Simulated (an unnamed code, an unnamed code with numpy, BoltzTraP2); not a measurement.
# Band extrema and thermoelectric coefficients of LaN, part 3 of 4

Wanted: the gap, valleys, effective masses and constant-relaxation-time transport of LaN.

unnamed code; DFT LDA, scalar-relativistic, plane waves, PAW.

So far. Step 6 (Band mesh and path): On this path the gap is indirect, 1.19 eV, with the valence top between M and Γ and the conduction bottom at Γ. The least direct gap is 1.46 eV. Step 9 (Curvature at the band edges): The refined gap is 1.189 eV, 11 meV under the value on the ground-state mesh, which misses an extremum. Spin–orbit coupling is left out, and with these heavy atoms it can move the edges and change the masses.

**10. Boltzmann transport at constant relaxation time**

Boltzmann transport with one relaxation time: doping only moves the chemical potential, and τ drops out of the Seebeck and Hall coefficients.

This step: DFT LDA, scalar-relativistic, plane waves, PAW (unnamed code with numpy post-processing).

Numbers from this step:

| Property | Result |
| --- | --- |
| hole density-of-states mass at 300 K | 1.97 m_e, all valleys |
| electron density-of-states mass at 300 K | 0.699 m_e, all valleys; rough where light |
| gap used | 1.189 eV |

Rigid bands, constant relaxation time; rows that the mesh does not resolve are left out; y agrees with x. Transport, by row, the first 40 of 48 rows:

```
T (K)  doping (cm^-3, + holes)  mu - E_VBM (eV)  S x (uV/K)  S z (uV/K)  sigma/tau x (1/(Ω m s))  sigma/tau z (1/(Ω m s))  kappa_e/tau x (W/(m K s))  kappa_e/tau z (W/(m K s))  S² sigma/tau x (W/(m K² s))  S² sigma/tau z (W/(m K² s))  R_H, B along z (cm³/C)  Lorenz number (1e-8 V²/K²)  conductivity mass (m_e)  minority/majority carriers  mean S with tau ~ 1/DOS (uV/K)
  300                 -1.00e21            1.641       -23.2       -28.7                  4.37e19                  1.50e19                    3.21e14                    1.15e14                      2.35e10                      1.23e10                -0.00634                        2.46                    0.825                    1.80e-29                            -6.5
  300                 -3.00e20            1.407       -45.9       -52.2                  1.60e19                  4.65e18                    1.12e14                    3.29e13                      3.38e10                      1.27e10                 -0.0209                        2.33                    0.691                    5.40e-25                           -25.1
  300                 -1.00e20            1.293       -90.6       -95.8                  5.87e18                  1.56e18                    3.78e13                    1.04e13                      4.82e10                      1.44e10                 -0.0625                        2.15                    0.635                    1.30e-22                           -60.4
  300                 -3.00e19            1.225        -167      -171.5                  1.83e18                  4.72e17                    1.08e13                    2.87e12                      5.12e10                      1.39e10                  -0.208                        1.96                    0.613                    6.10e-21                          -126.9
  300                 -1.00e19            1.185      -252.1      -256.1                  6.18e17                  1.58e17                    3.47e12                    9.21e11                      3.93e10                      1.03e10                  -0.625                        1.88                    0.606                    8.70e-20                          -206.9
  300                 -3.00e18             1.15      -352.2        -356                  1.86e17                  4.74e16                    1.02e12                    2.72e11                      2.31e10                       6.00e9                   -2.08                        1.84                    0.604                    1.10e-18                          -304.7
  300                 -1.00e18             1.12      -445.8      -449.5                  6.21e16                  1.58e16                    3.40e11                    9.02e10                      1.23e10                       3.19e9                   -6.25                        1.83                    0.604                    1.10e-17                          -397.6
  300                 -1.00e17             1.06      -643.7      -647.4                  6.22e15                  1.58e15                    3.39e10                     9.00e9                       2.58e9                       6.62e8                   -62.5                        1.83                    0.603                    1.10e-15                          -595.1
  300                  1.00e17           0.1692       812.7       804.3                  4.11e15                  2.30e15                    2.34e10                    1.17e10                       2.72e9                       1.49e9                    54.9                        1.85                    0.803                    1.10e-15                           768.6
  300                  1.00e18           0.1096       614.4         606                  4.11e16                  2.30e16                    2.34e11                    1.17e11                      1.55e10                       8.46e9                    5.49                        1.85                    0.803                    1.10e-17                           570.3
  300                  3.00e18            0.081       519.9       511.4                  1.23e17                  6.92e16                    7.02e11                    3.51e11                      3.34e10                      1.81e10                    1.83                        1.85                    0.803                    1.20e-18                             476
  300                  1.00e19           0.0492       416.7         408                  4.12e17                  2.31e17                    2.35e12                    1.17e12                      7.15e10                      3.84e10                   0.548                        1.86                    0.802                    1.10e-19                           373.4
  300                  3.00e19           0.0189       323.6       314.4                  1.24e18                  6.92e17                    7.10e12                    3.55e12                      1.30e11                      6.84e10                   0.183                        1.87                      0.8                    1.10e-20                           281.8
  300                  1.00e20          -0.0188       224.8       214.1                  4.17e18                  2.31e18                    2.43e13                    1.22e13                      2.11e11                      1.06e11                  0.0545                         1.9                    0.793                    7.60e-22                           187.4
  300                  3.00e20          -0.0657       141.4       128.7                  1.29e19                  6.86e18                    7.83e13                    3.91e13                      2.59e11                      1.14e11                  0.0179                        1.99                    0.775                    4.10e-23                           110.2
  300                  1.00e21           -0.157        67.9        59.6                  4.50e19                  2.08e19                    2.98e14                    1.39e14                      2.08e11                      7.38e10                 0.00514                        2.21                    0.763                    3.60e-25                              39
  600                 -1.00e21             1.63         -50         -77                  4.31e19                  1.56e19                    6.39e14                    2.95e14                      1.08e11                      9.27e10                -0.00637                        2.57                    0.829                    4.70e-15                            -7.5
  600                 -3.00e20            1.396       -89.2        -101                  1.56e19                  4.64e18                    2.02e14                    6.53e13                      1.24e11                      4.74e10                 -0.0211                        2.18                    0.709                    1.40e-12                           -53.3
  600                 -1.00e20            1.271        -156      -166.2                  5.62e18                  1.56e18                    6.58e13                    1.99e13                      1.37e11                      4.31e10                 -0.0629                        1.97                    0.661                    4.80e-11                          -113.7
  600                 -3.00e19            1.182      -247.7      -257.2                  1.74e18                  4.69e17                    1.92e13                    5.68e12                      1.07e11                      3.10e10                  -0.209                        1.86                    0.643                    9.00e-10                          -200.9
  600                 -1.00e19            1.117      -338.7      -347.9                  5.85e17                  1.57e17                    6.33e12                    1.86e12                      6.71e10                      1.89e10                  -0.628                        1.83                    0.637                     9.40e-9                          -290.1
  600                 -3.00e18            1.052      -441.1      -450.2                  1.76e17                  4.70e16                    1.89e12                    5.55e11                      3.42e10                       9.52e9                   -2.09                        1.81                    0.636                     1.10e-7                          -391.8
  600                 -1.00e18           0.9948      -535.4      -544.4                  5.87e16                  1.57e16                    6.30e11                    1.85e11                      1.68e10                       4.64e9                   -6.28                        1.81                    0.635                     1.00e-6                          -485.8
  600                 -1.00e17           0.8754      -733.4      -742.3                  5.88e15                  1.57e15                    6.44e10                    1.92e10                       3.16e9                       8.64e8                   -62.8                        1.85                    0.635                     1.00e-4                            -684
  600                  1.00e17           0.4001       897.2       882.5                  4.28e15                  2.17e15                    4.84e10                    2.18e10                       3.44e9                       1.69e9                    52.7                        1.84                    0.789                     1.00e-4                           847.7
  600                  1.00e18            0.281       699.1       684.2                  4.28e16                  2.17e16                    4.63e11                    2.12e11                      2.09e10                      1.02e10                    5.27                        1.77                    0.789                     1.00e-6                           651.2
  600                  3.00e18           0.2241       604.5       589.6                  1.28e17                  6.51e16                    1.39e12                    6.37e11                      4.69e10                      2.26e10                    1.76                        1.77                    0.789                     1.10e-7                           556.6
  600                  1.00e19           0.1613       500.9         486                  4.28e17                  2.17e17                    4.64e12                    2.12e12                      1.07e11                      5.12e10                   0.527                        1.77                    0.788                     1.00e-8                           453.1
  600                  3.00e19           0.1032       406.7       391.7                  1.28e18                  6.49e17                    1.40e13                    6.39e12                      2.12e11                      9.97e10                   0.175                        1.78                    0.788                     1.10e-9                             359
  600                  1.00e20           0.0361       304.4       289.5                  4.30e18                  2.15e18                    4.72e13                    2.15e13                      3.98e11                      1.80e11                  0.0524                         1.8                    0.787                    8.90e-11                           257.3
  600                  3.00e20          -0.0341       213.8       199.3                  1.30e19                  6.32e18                    1.46e14                    6.63e13                      5.93e11                      2.51e11                  0.0173                        1.86                    0.786                    7.70e-12                           167.5
  600                  1.00e21          -0.1402       124.9         113                  4.28e19                  1.94e19                    5.28e14                    2.27e14                      6.67e11                      2.47e11                   0.005                        2.04                    0.806                    2.90e-13                            76.7
  900                 -1.00e21            1.606       -76.6      -132.4                  4.15e19                  1.68e19                    8.79e14                    5.29e14                      2.44e11                      2.95e11                -0.00651                        2.54                    0.847                    4.60e-10                           -15.1
  900                 -3.00e20            1.374      -128.3      -155.7                  1.49e19                  4.70e18                    2.82e14                    1.23e14                      2.46e11                      1.14e11                 -0.0213                        2.21                    0.734                     3.10e-8                           -79.4
  900                 -1.00e20            1.235      -203.8      -225.2                  5.32e18                  1.56e18                    9.21e13                    3.61e13                      2.21e11                      7.93e10                 -0.0636                        2.01                    0.693                     5.60e-7                          -153.2
  900                 -3.00e19             1.12        -300      -319.7                  1.64e18                  4.69e17                    2.73e13                    1.03e13                      1.48e11                      4.79e10                  -0.211                        1.92                    0.677                     8.10e-6                          -247.8
  900                 -1.00e19            1.029      -392.4      -411.4                  5.50e17                  1.56e17                    9.12e12                    3.42e12                      8.48e10                      2.65e10                  -0.634                        1.91                    0.672                     7.90e-5                          -339.6
  900                 -3.00e18           0.9333      -494.2      -512.3                  1.66e17                  4.70e16                    3.02e12                    1.16e12                      4.05e10                      1.23e10                   -2.11                        2.11                     0.67                     9.00e-4                            -442
  900                 -1.00e18            0.848      -578.6      -590.5                  5.60e16                  1.59e16                    1.85e12                    7.78e11                      1.88e10                       5.56e9                   -6.19                        3.89                    0.666                      0.0081                          -534.2
  900                 -1.00e17           0.7018        -385      -236.1                  1.07e16                  3.46e15                    5.09e12                    2.09e12                       1.59e9                       1.93e8                   -21.7                        54.7                        -                        0.35                            -625
```

Mean of the diagonal. The Seebeck coefficient by p-type doping:

```
p-type doping (cm^-3)  300 K (μV/K)  600 K (μV/K)  900 K (μV/K)
               1.0e17           810           892           410
               1.0e18           612           694           729
               3.0e18           517           600           649
               1.0e19           414           496           547
               3.0e19           320           402           453
               1.0e20           221           299           350
               3.0e20           137           209           259
               1.0e21          65.1           121           166
```

The density of states has structure finer than the step of the table below, so its rows give means over 0.2 eV, whole bins alone (the curve runs from -1.5 to 2.68 eV). Peaks (eV: height): -1.42: 6.61, -1.24: 6.62, -0.70: 4.69, 2.38: 4.06.

Table of density of states by energy, zero at the valence-band maximum; means over each step:

energy (eV), density of states (states/eV/cell) and a bar:
```
     -1.4       5.81 ##############################
     -1.2       5.08 ##########################
     -1.0       3.58 ##################
     -0.8       3.54 ##################
     -0.6       2.66 ##############
     -0.4       1.67 #########
     -0.2       0.79 ####
      0.0       0.16 #
      0.2       0.00 
      0.4       0.00 
      0.6       0.00 
      0.8       0.00 
      1.0       0.00 
      1.2       0.03 
      1.4       0.14 #
      1.6       0.24 #
      1.8       0.60 ###
      2.0       1.44 #######
      2.2       2.71 ##############
      2.4       3.72 ###################
```

The hot, lightly doped rows show conduction by both carriers. Its onset is set by the gap, which a semilocal level does not get right.

Settings: bands on 14×14×16 points, 2050 star functions (5 a point), sums on 77×77×96; no shift of the gap.

The thermal density-of-states mass of electrons, 0.70 mₑ, agrees with 0.67 mₑ from the curvature and the valley count.

Measured cost of this study's runs, whether or not they are used above (unnamed code, LDA, LaN, 4 atoms, cutoff 420 eV), all on 2 threads of Arm Neoverse V2, shared host:

| run | k-mesh | dense mesh | runs | wall time |
| --- | --- | --- | --- | --- |
| SCF | 4×4×6 | – | 1 | 1.5 s |
| cell relaxation | 6×6×8 | – | 3 | 5 to 25 s each |
| SCF | 6×6×8 | – | 1 | 2.2 s |
| SCF, dense-mesh levels and bands, from a saved state | 6×6×8 | 14×14×16 | 1 | 12 s |
| SCF and states at listed k-points, from a saved state | 6×6×8 | – | 3 | 3.2 to 6.3 s each |

[end of part 3 of 4]

[Launcher and loader lines and one remark on files are left out of these logs.]

[Logs are printed without paths, hosts, clocks, repeated set-up lines and the standing remarks that a program may print on its own settings, such as how far it seeks lower states.]

[Hosts, paths, dates, database ids (printed as entryN), source tags and the programs' standing remarks are cut or masked in the printed files.]
